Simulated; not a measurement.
# Predicting a coupling of CoO from a short series in isotropic strain

How does one exchange coupling of CoO follow strain? One row of the series is withheld as a test of the fit.

Main program and level: unnamed code; PBEsol with U = 3.5 eV on Co d; plane-wave spin-polarised DFT, collinear, PAW, exchange couplings from one run's states; PAW set soft_1.

In doubt: couplings from runs with rigid moments are approximate, which bears on exchange couplings and what follows from them.

## 1. The structure

The structure is trigonal, space group R-3m (No. 166). The conventional cell has a = 3.011 Å, b = 3.011 Å, c = 7.320 Å, α = 90.00°, β = 90.00°, γ = 120.00°. Co has 6 O at 2.12 Å nearest. Nearest to O lie 6 Co at 2.12 Å. Farther neighbours and most contacts between anions are not listed.

## 2. The reference run

Input file input.yaml:

```yaml
crystal:
  lattice:
    - [3.010939089, 1.7383664936, 4.8798538124]
    - [0.0, 1.7383664936, 4.8798538124]
    - [1.5054695445, -0.8691832468, 4.8798538124]
  atoms:
    - { symbol: Co, position: [0.0, 0.0, 0.0], spin: 2.5 }
    - { symbol: Co, position: [0.5, 0.0, 0.0], spin: -2.5 }
    - { symbol: O, position: [0.75, 0.5, 0.5] }
    - { symbol: O, position: [0.25, 0.5, 0.5] }
magnetization:
  spin_polarized: true
kpoints:
  mp_grid: { grid: [6, 12, 12] }
  band_path:
    path:
      - [0.0, 0.0, 0.0]
      - [0.5, 0.5, 0.5]
      - [0.5, 0.187817029, 0.812182971]
      - [0.1243659421, -0.187817029, 0.5]
      - [0.5, 0.0, 0.5]
      - [0.0, 0.0, 0.0]
      - [0.0, -0.3439085145, 0.3439085145]
    npoints: 11
hamiltonian:
  xc: pbesol
  hubbard:
    sites: [{ species: Co, l: d, u_eff: 3.5, starting_ns: occupation_matrices }]
    projectors: ortho-atomic
  pseudopotentials: { kind: paw, paw: { folder: soft_1 }, xc_functional: pbe }
scf:
  occupations: { method: fermi_dirac, width: 0.05 }
  lower_state_search: "off"
output:
  write_bands: true
  eigenstates:
    nscf_kmesh: { grid: [6, 12, 12] }
    top_band: c46
    exchange_couplings: { magnetic: [{ species: Co }], moments: rigid }
checkpoint:
  read: ground.run
```

Started as:

```bash
$ dft run input.yaml --threads 4 --pin off --max-ram 8192MiB --backend cpu --events-out ev --progress --plain --runs-dir out
```

Numbers of over 12 decimals in the logs are rounded to 6 here.

Output:

```text
[...]
k-point 1 ↑: bands = [... 19 lower, 11.3548, 11.4993, 11.9664, 12.0471, 15.3344, 15.6363, 16.5077, 16.5650, ... 4 higher]
  k-point 2 ↑: bands = [... 19 lower, 11.3968, 11.5127, 12.2187, 12.4646, 15.3604, 16.3628, 16.4184, 16.7366, ... 4 higher]
  k-point 241 ↓: bands = [... 19 lower, 11.4221, 11.4221, 12.6291, 12.6291, 15.0854, 16.3867, 16.3868, 17.7152, ... 4 higher]
Occupation matrices written to <dir>
[key lines of the parts left out:]
SCF converged after 15 iterations
Magnetization: 0.0000 μB (23.0000 up, 23.0000 down)
Free energy (F): -11302.984386 eV
Fermi energy:    14.006463 eV
```

Elapsed: 54 s, on 4 threads of Arm Neoverse V1, shared host; peak memory 1.2 GiB.

The state is antiferromagnetic, the couplings are taken by the formula for rigid moments, and E = −Σ J_ij e_i·e_j over ordered pairs of unit vectors. The series follows the Co–Co pairs at 4.25 Å that are the strongest in this run. The other runs scale the cell and the atoms with it by 1 + ε, without relaxing, and converge the same order anew.

## 3. The series

| strain ε (%) | J (meV) | mean-field temperature (K) | largest moment (μB) | cheapest rotation on the mesh | gap |
| --- | --- | --- | --- | --- | --- |
| -4 | -11.43 | 610 | 2.44 | not negative | open |
| -2 | -9.79 | 517 | 2.48 | not negative | open |
| -1 | ? | ? | ? | ? | ? |
| 0 | -8.383 | 439 | 2.52 | not negative | open |
| +1 | -7.75 | 404 | 2.53 | not negative | open |
| +2 | -7.169 | 373 | 2.55 | not negative | open |
| +4 | -6.119 | 316 | 2.58 | not negative | open |

The cheapest rotation is the lowest energy of a small turn of the moments; a negative one marks a state that is not the lowest by its couplings. Wanted: J at strain ε = -1 %.

## 4. The fit

J is a net of several terms, and no law is assured; as a first guess try a power of the distance, |J| ∝ d^(−n), a straight line of ln|J| against ln(1 + ε): ln|J| = a + b ln(1 + ε), with n = −b.

| x = ln(1 + ε) | y = ln\|J\| | x − x̄ | y − ȳ | fit |
| --- | --- | --- | --- | --- |
| -0.04082 | 2.436 | -0.0421 | 0.324 | 2.441 |
| -0.02020 | 2.281 | -0.0215 | 0.169 | 2.280 |
| 0 | 2.126 | -0.00132 | 0.0141 | 2.122 |
| 0.009950 | 2.048 | 0.00863 | -0.0644 | 2.045 |
| 0.01980 | 1.970 | 0.0185 | -0.142 | 1.968 |
| 0.03922 | 1.811 | 0.0379 | -0.301 | 1.817 |

With x̄ = 0.001325 and ȳ = 2.112, least squares gives b = Σ(x − x̄)(y − ȳ)/Σ(x − x̄)² = -7.794 and a = ȳ − b x̄ = 2.122. At x = -0.01005 the line gives y = 2.201, so J = -9.03 meV.

## 5. Outcome

```json
{
 "J predicted by the fit": "-9.03 meV",
 "J of the withheld run": "-9.06 meV",
 "mean-field temperature of the withheld run": "477 K",
 "largest moment of the withheld run": "2.50 μB",
 "its cheapest rotation and gap": "not negative, open"
}
```

What this shows: The fit predicts -9.03 meV, and the withheld run gave -9.06 meV: a miss of under 1 %. The line holds the rows used within 1 % of J. The mean exponent is n = 7.8; between neighbouring rows it runs from 7.5 to 8.2. At constrained moments the reference run gives -7.66 meV for these pairs.

To bear in mind: Computed site moments are counted inside spheres whose size follows the cell. Couplings at rigid moments can miss size and sign. Atoms were strained with the cell and not relaxed. Temperatures are mean-field values for classical spins, which lie above the model's own transition. Against total energies, these couplings put the other orders at 9.8 meV («antiferro q=(0,0,1/2) +−», self-consistent 10), 106 meV («ferro +», self-consistent 103) and 109 meV («antiferro q=(0,1/2,1/2) +−», self-consistent 123) a magnetic atom above «antiferro q=(1/2,1/2,1/2) +−» (free energies at a smearing of 0.05 eV; pairs out to 9.5 Å, the last 1 Å of which moves the sums by up to 0.23 meV; q in fractions of the reciprocal vectors of the smallest cell). The cell is a computed entry of a database, at its computed volume; whether it is the phase that this substance takes at low temperature was not checked, so the results belong to this structure alone. The program's own search for lower states was off in the run that this rests on.

[Logs and program files are shortened in this print: banners, set-up blocks, solver, clock and traceback lines can be left out without a mark of their own.]

[Logs are printed without paths, hosts, clocks, repeated set-up lines and the standing remarks that a program may print on its own settings, such as how far it seeks lower states.]

[Hosts, paths, dates, database ids (printed as entryN), source tags and the programs' standing remarks are cut or masked in the printed files.]

[Where a cell is said to come from a database of computed structures, the database is the Materials Project.]
